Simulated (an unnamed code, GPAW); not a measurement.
## MoS3 (model structure): plasmons and their dispersion

Wanted: the plasmon energy of MoS3 (model structure) and how it moves with q. The structure is a model built here, which may or may not match a known phase. It was built so: All O replaced by S and W replaced by Mo in the Pm-3m structure of WO3. The cell is first relaxed with the unnamed code.

Main program and level: GPAW 26.7.0; DFT, PBE, plane-wave PAW (GPAW data sets), scalar-relativistic, RPA, finite momentum transfer.

## Step 1: Set-up

The structure is cubic, space group Pm-3m (No. 221). Conventional cell: a = 4.843 Å, b = 4.843 Å, c = 4.843 Å, α = 90.00°, β = 90.00°, γ = 90.00°. Nearest to Mo lie 6 S at 2.42 Å. S has 2 Mo at 2.42 Å nearest. All O replaced by S and W replaced by Mo in the Pm-3m structure of WO3. Farther neighbours and most contacts between anions are not listed.

Structure file:

```cif
data_structure
_symmetry_space_group_name_H-M 'P 1'
_symmetry_Int_Tables_number 1
_cell_length_a 4.8434
_cell_length_b 4.8434
_cell_length_c 4.8434
_cell_angle_alpha 90.000
_cell_angle_beta 90.000
_cell_angle_gamma 90.000
_cell_volume 113.62
loop_
_atom_site_label
_atom_site_type_symbol
_atom_site_fract_x
_atom_site_fract_y
_atom_site_fract_z
_atom_site_occupancy
Mo1 Mo 0.00000 0.00000 0.00000 1
S2 S 0.50000 0.00000 0.00000 1
S3 S 0.00000 0.50000 0.00000 1
S4 S 0.00000 0.00000 0.50000 1
```

## Step 2: Relaxation

Spectra hang on bond lengths, so the cell is first brought to its minimum.

This step: DFT, PBE, plane-wave PAW, default files, scalar-relativistic, relaxation (unnamed code).

Contents of input.yaml:

```yaml
crystal:
  lattice:
    - [4.84339554, 0.0, 0.0]
    - [0.0, 4.84339554, 0.0]
    - [0.0, 0.0, 4.84339554]
  atoms:
    - { symbol: Mo, position: [0.0, 0.0, 0.0] }
    - { symbol: S, position: [0.5, 0.0, 0.0] }
    - { symbol: S, position: [0.0, 0.5, 0.0] }
    - { symbol: S, position: [0.0, 0.0, 0.5] }
kpoints:
  mp_grid: { grid: [5, 5, 5] }
scf:
  occupations: { method: fermi_dirac, width: 0.05 }
hamiltonian:
  xc: pbe
output:
  forces: true
  stress: true
relax:
  f_tol: 0.02
  max_steps: 50
  cell: {}
```

Launch:

```bash
$ dft run input.yaml --threads 1 --pin off --max-ram 4096MiB --backend cpu --events-out ev --progress --plain --runs-dir out
```

Numbers of over 12 decimals in the logs are rounded to 6 here.

What it wrote:

```text
Engine: dft, x86_64-unknown-linux-gnu
Pseudopotentials: kind: paw
Pseudopotential: Mo, paw, valence charge 14, recommended cutoff 420 eV (normal), Mo.paw
Pseudopotential: S, paw, valence charge 6, recommended cutoff 420 eV (normal), S.paw
Functional definition: PBE
  parameter kappa = 0.804
  parameter beta = 0.066725
  exchange = pbe_x(kappa = kappa, mu = beta*pi^2/3)
[...]
F+E_penalty+E_count = -7662.13628828 eV   max|allowed force component| = 2.786e-30 eV/Å   (the final SCF, on the basis selected at the relaxed cell)
  cell:  # Å, volume = 102.9087 Å³
    - [4.686163, 0, 0]
    - [0, 4.686163, 0]
    - [0, 0, 4.686163]
  atoms:
    - { symbol: Mo, position: [0, 0, 0] }
    - { symbol: S, position: [0.5, 0, 0] }
    - { symbol: S, position: [0, 0.5, 0] }
    - { symbol: S, position: [0, 0, 0.5] }
[key lines of the parts left out:]
SCF converged after 6 iterations
Free energy (F): -7662.136288 eV
Fermi energy:    5.096784 eV
P = ⅓ Tr σ = -0.0094 GPa (-0.094 kbar)
```

It took 8.9 s on 1 thread of Intel Xeon Platinum 8259CL at 2.50GHz (Skylake/Cascade Lake), shared host; peak memory 0.42 GiB.

Step by step:

| step | energy less that of the first step (eV) | largest force component (eV/Å) | pressure (GPa) | volume (Å³) |
| --- | --- | --- | --- | --- |
| 1 | 0.0000 | 0.0000 | -6.70 | 113.62 |
| 2 | -0.2345 | 0.0000 | 1.87 | 100.76 |
| 3 | -0.2462 | 0.0000 | -0.33 | 103.30 |
| 4 | -0.2466 | 0.0000 | -0.01 | 102.91 |
| 5* | -0.2460 | 0.0000 | -0.01 | 102.91 |

Relaxation steps marked * repeat the geometry before them on a plane-wave basis chosen anew for their cell, so energy and pressure can jump there.

The run keeps the 48 symmetry operations that it works with, so distortions that break them were not tested.

```csv
"conventional cell, symmetrised",before,after,change
a (Å),4.843,4.686,-3.2 %
b (Å),4.843,4.686,-3.2 %
c (Å),4.843,4.686,-3.2 %
volume (Å³/atom),28.40,25.73,-9.4 %
```

Final coordinates:

```cif
data_structure
_symmetry_space_group_name_H-M 'P 1'
_symmetry_Int_Tables_number 1
_cell_length_a 4.6862
_cell_length_b 4.6862
_cell_length_c 4.6862
_cell_angle_alpha 90.000
_cell_angle_beta 90.000
_cell_angle_gamma 90.000
_cell_volume 102.91
loop_
_atom_site_label
_atom_site_type_symbol
_atom_site_fract_x
_atom_site_fract_y
_atom_site_fract_z
_atom_site_occupancy
Mo1 Mo 0.00000 0.00000 0.00000 1
S2 S 0.50000 0.00000 0.00000 1
S3 S 0.00000 0.50000 0.00000 1
S4 S 0.00000 0.00000 0.50000 1
```

The relaxation ends with a pressure of -0.01 GPa.

## Step 3: Ground state

The self-consistent density comes first; it also tells whether there is a gap, which decides the occupations and the need for a Drude term.

This step: DFT, PBE, plane-wave PAW (GPAW data sets), scalar-relativistic, ground state (GPAW 26.7.0).

Contents of gs.py:

```python
from ase import Atoms
from ase.dft.bandgap import bandgap
from gpaw import GPAW, PW, FermiDirac

atoms = Atoms(['Mo', 'S', 'S', 'S'],
              cell=[[4.686162754200, 0.000000000000, 0.000000000000],
                    [0.000000000000, 4.686162754200, 0.000000000000],
                    [0.000000000000, 0.000000000000, 4.686162754200]],
              scaled_positions=[[0.000000000000, 0.000000000000, 0.000000000000],
                                [0.500000000000, 0.000000000000, 0.000000000000],
                                [0.000000000000, 0.500000000000, 0.000000000000],
                                [0.000000000000, 1.000000000000, 0.500000000000]],
              pbc=[True, True, True])
atoms.calc = GPAW(mode=PW(400), xc='PBE', kpts={'size': (5, 5, 5), 'gamma': True},
                  occupations=FermiDirac(0.05), maxiter=150, txt='gs.txt')
print('energy (eV)', atoms.get_potential_energy())
print('Fermi level (eV)', atoms.calc.get_fermi_level())
print('valence electrons', atoms.calc.get_number_of_electrons())
print('gap (eV)', bandgap(atoms.calc, output=None)[0])
print('direct gap (eV)', bandgap(atoms.calc, direct=True, output=None)[0])
atoms.calc.write('gs.gpw')
```

Launch:

```bash
$ OMP_NUM_THREADS=1 python gs.py
```

What it wrote:

```text
__  _  _
 | _ |_)|_||  |
 |__||  | ||/\| - 26.7.0

Versions:
  Python: 3.12.14
  ASE:    3.29.0
  Numpy:  2.5.5
  Scipy:  1.18.1
  Libxc:  7.0.0

Input parameters:
  mode=PW(ecut=400.0),
  kpts=MonkhorstPack(size=(5, 5, 5), gamma=True),
  maxiter=150,
  occupations=Occupations(name='fermi-dirac', width=0.05, fixmagmom=False),
  xc=XC(name='PBE')

Diagonalizing LCAO Hamiltonian
Converting LCAO to pw mode
[...]
| band index |      eig [eV] | occ [0-2] |
|          0 |       -58.801 |     2.000 |
|        ... |               |           |
|         11 |         1.748 |     2.000 |
|         12 |         1.748 |     2.000 |
[...]
|         22 |        10.331 |     0.000 |
|         23 |        10.946 |     0.000 |

No gap
No difference between direct/indirect transitions

--- standard output ---
energy (eV) -23.381285
Fermi level (eV) 3.543865
valence electrons 32.0
gap (eV) 0.0
direct gap (eV) 0.0
[key lines of the parts left out:]
Converged in 11 steps
Free energy:     -23.413746
dipole moment: (-47.692854, -47.692854, -47.692854)  # |e|*Ang
```

Numbers from this step:

- energy: -23.38 eV
- Fermi energy: 3.544 eV
- electrons: 32

There are states at the Fermi level within the smearing, so the occupations stay smeared.

## Step 4: Bands for the response

The response needs many more empty bands than the density does.

This step: DFT, PBE, plane-wave PAW (GPAW data sets), scalar-relativistic, bands at fixed density (GPAW 26.7.0).

Contents of nscf.py:

```python
from ase.dft.bandgap import bandgap
from gpaw import GPAW, FermiDirac

calc = GPAW('gs.gpw').fixed_density(kpts={'size': (8, 8, 8), 'gamma': True}, nbands=71, convergence={'bands': 65},
                                    occupations=FermiDirac(0.05), txt='nscf.txt')
print('gap (eV)', bandgap(calc, output=None)[0])
print('direct gap (eV)', bandgap(calc, direct=True, output=None)[0])
print('top band over the Fermi level (eV)', min(calc.get_eigenvalues(kpt=k)[64] for k in range(len(calc.get_ibz_k_points()))) - calc.get_fermi_level())
calc.write('full.gpw', mode='all')
```

Launch:

```bash
$ OMP_NUM_THREADS=1 python nscf.py
```

What it wrote:

```text
Diagonalizing LCAO Hamiltonian
Converting LCAO to pw mode
convergence criteria:
- Maximum integral of absolute [eigenst]ate change: 4e-08 eV^2 / valence electron
maximum number of iterations: 150

SCF iterations
|iter     |      energy | eigst |  dens |
|iter:   1||             | +3.50 |       |
|iter:   2||             | +2.33 |       |
|iter:   3||             | +1.25 |       |
[...]
|iter:  21||             | -6.96 |       |
|iter:  22||             | -7.27 |       |
|iter:  23||             | -7.57c|       |
SCF steps: 23
  __  _  _
 | _ |_)|_||  |
 |__||  | ||/\| - 26.7.0

Versions:
  Python: 3.12.14
  ASE:    3.29.0
  Numpy:  2.5.5
  Scipy:  1.18.1
  Libxc:  7.0.0

Input parameters:
  mode=PW(ecut=400.0),
  convergence={'bands': 65},
  gpts=array([24, 24, 24]),
  kpts=MonkhorstPack(size=(8, 8, 8), gamma=True),
  maxiter=150,
  nbands=71,
  occupations=Occupations(name='fermi-dirac', width=0.05, fixmagmom=False),
  parallel={},
  xc=XC(name='PBE')

--- standard output ---
gap (eV) 0.0
direct gap (eV) 0.0
top band over the Fermi level (eV) 28.518860
```

## Step 5: Loss at finite momentum

The inverse dielectric function at finite momentum is what electrons and inelastic X-rays measure.

This step: DFT, PBE, plane-wave PAW (GPAW data sets), scalar-relativistic, RPA, finite momentum transfer (GPAW 26.7.0).

Contents of eels.py:

```python
import numpy as np
from gpaw.response.df import DielectricFunction

df = DielectricFunction('full.gpw', frequencies={'type': 'nonlinear', 'domega0': 0.03, 'omega2': 8},
                        ecut=30,
                        eta=0.05,
                        nbands=65,
                        txt='df.txt')
for i, q_c in enumerate([[0.0000000000, 0.1250000000, 0.0000000000], [0.0000000000, 0.2500000000, 0.0000000000], [0.0000000000, 0.3750000000, 0.0000000000], [0.0000000000, 0.5000000000, 0.0000000000]]):
    df.get_eels_spectrum(xc='RPA', q_c=np.array(q_c), filename=f'eels_{i}.csv')
```

Launch:

```bash
$ OMP_NUM_THREADS=1 python eels.py
```

What it wrote:

```text
Using integrator: PointIntegrator
NonLinearFrequencyDescriptor(from 0.000 to 93.938 eV, 535 points)
Nonperiodic BCs:  [False False False]
Using integrator: PointIntegrator
NonLinearFrequencyDescriptor(from 0.000 to 93.938 eV, 535 points)
Nonperiodic BCs:  [False False False]
Using integrator: PointIntegrator

Calculating chi0 body with:
    Ground state adapter containing:
    Number of spins: 1
    Number of kpoints: 512
    Number of irreducible kpoints: 35
    Number of completely occupied states: 13
    Number of partially occupied states: 21

    Linear response parametrization:
    q_c: [0.0, 0.125, 0.0]
    Number of frequency points: 535
    Planewave cutoff: 30.0
    Number of bands: 65
    Number of planewaves: 32
    Broadening (eta): 0.05

Integrating chi0 body.

Symmetries of q_c:
    Direct symmetries (Uq -> q): 8
    Indirect symmetries (TUq -> q): 0
In total 8 allowed symmetries.

120 groups of equivalent kpoints. 76.5625% reduction.

Integral kind: spectral function
```

Numbers from this step:

- centre of weight of the strongest loss peak in the window: 21.66 eV

The loss function −Im 1/ε(q,E) has structure finer than the step of the table below, so its rows give means over 1 eV, whole bins alone (the curve runs from 0 to 28.4 eV). Peaks (eV: height): q = 0.17 Å⁻¹ 6.2: 0.869, 12.0: 0.887, 19.0: 1.17, 22.6: 1.93; q = 0.34 Å⁻¹ 6.5: 0.598, 13.1: 0.859, 23.2: 1.91, 26.4: 1.12; q = 0.50 Å⁻¹ 16.4: 1.04, 19.8: 1.21, 23.3: 1.82, 26.6: 1.22; q = 0.67 Å⁻¹ 4.6: 0.444, 17.6: 1.09, 23.4: 1.56, 26.6: 1.34.

The momentum lies along (0.00, 1.00, 0.00); shown as far as the bands summed reach, 28 eV; sum at mesh points, not converged in k. Table of loss function −Im 1/ε(q,E) by energy loss; means over each step:

| energy loss (eV) | q = 0.17 Å⁻¹ | q = 0.34 Å⁻¹ | q = 0.50 Å⁻¹ | q = 0.67 Å⁻¹ |
| --- | --- | --- | --- | --- |
| 1 | 0.0274 | 0.0250 | 0.0379 | 0.0413 |
| 2 | 0.0468 | 0.0750 | 0.107 | 0.123 |
| 3 | 0.236 | 0.191 | 0.127 | 0.0772 |
| 4 | 0.223 | 0.340 | 0.334 | 0.214 |
| 5 | 0.162 | 0.208 | 0.285 | 0.340 |
| 6 | 0.455 | 0.247 | 0.149 | 0.165 |
| 7 | 0.476 | 0.318 | 0.187 | 0.112 |
| 8 | 0.361 | 0.267 | 0.158 | 0.116 |
| 9 | 0.355 | 0.265 | 0.181 | 0.124 |
| 10 | 0.420 | 0.363 | 0.263 | 0.219 |
| 11 | 0.538 | 0.499 | 0.401 | 0.289 |
| 12 | 0.738 | 0.633 | 0.511 | 0.387 |
| 13 | 0.802 | 0.756 | 0.593 | 0.413 |
| 14 | 0.684 | 0.648 | 0.598 | 0.514 |
| 15 | 0.764 | 0.752 | 0.726 | 0.635 |
| 16 | 0.809 | 0.834 | 0.834 | 0.734 |
| 17 | 0.927 | 0.948 | 0.931 | 0.811 |
| 18 | 1.03 | 1.03 | 0.979 | 0.912 |
| 19 | 1.05 | 1.05 | 0.966 | 0.845 |
| 20 | 1.35 | 1.19 | 1.06 | 0.960 |
| 21 | 1.40 | 1.21 | 1.04 | 0.988 |
| 22 | 1.68 | 1.37 | 1.18 | 1.13 |
| 23 | 1.59 | 1.71 | 1.59 | 1.34 |
| 24 | 1.07 | 1.25 | 1.40 | 1.33 |
| 25 | 1.01 | 1.00 | 1.09 | 1.07 |
| 26 | 0.870 | 0.961 | 1.03 | 1.00 |
| 27 | 0.909 | 0.983 | 1.04 | 1.17 |

## Step 6: Results

```json
{
 "centre of weight of the strongest loss peak in the window (loss at finite momentum, q = 0.17 per Å)": "21.7 eV"
}
```

**Reading.** At q = 0.17 Å⁻¹ the loss function has distinct maxima near 12.0 eV, 18.9 eV, 22.6 eV and 26.6 eV. Loss at finite momentum: the centre of weight of the main loss peak, taken over the points above half height, moves from 21.7 eV at q = 0.17 Å⁻¹ to 23.0 eV at 0.50 Å⁻¹. Heights and fine structure depend on the k-mesh and the broadening typed. The window ends at 28 eV, and stronger loss can lie above it. 

[Machine, clock and banner lines and Python warnings are left out of the logs.]

[Logs are printed without paths, hosts, clocks, repeated set-up lines and the standing remarks that a program may print on its own settings, such as how far it seeks lower states.]

[Hosts, paths, dates, database ids (printed as entryN), source tags and the programs' standing remarks are cut or masked in the printed files.]
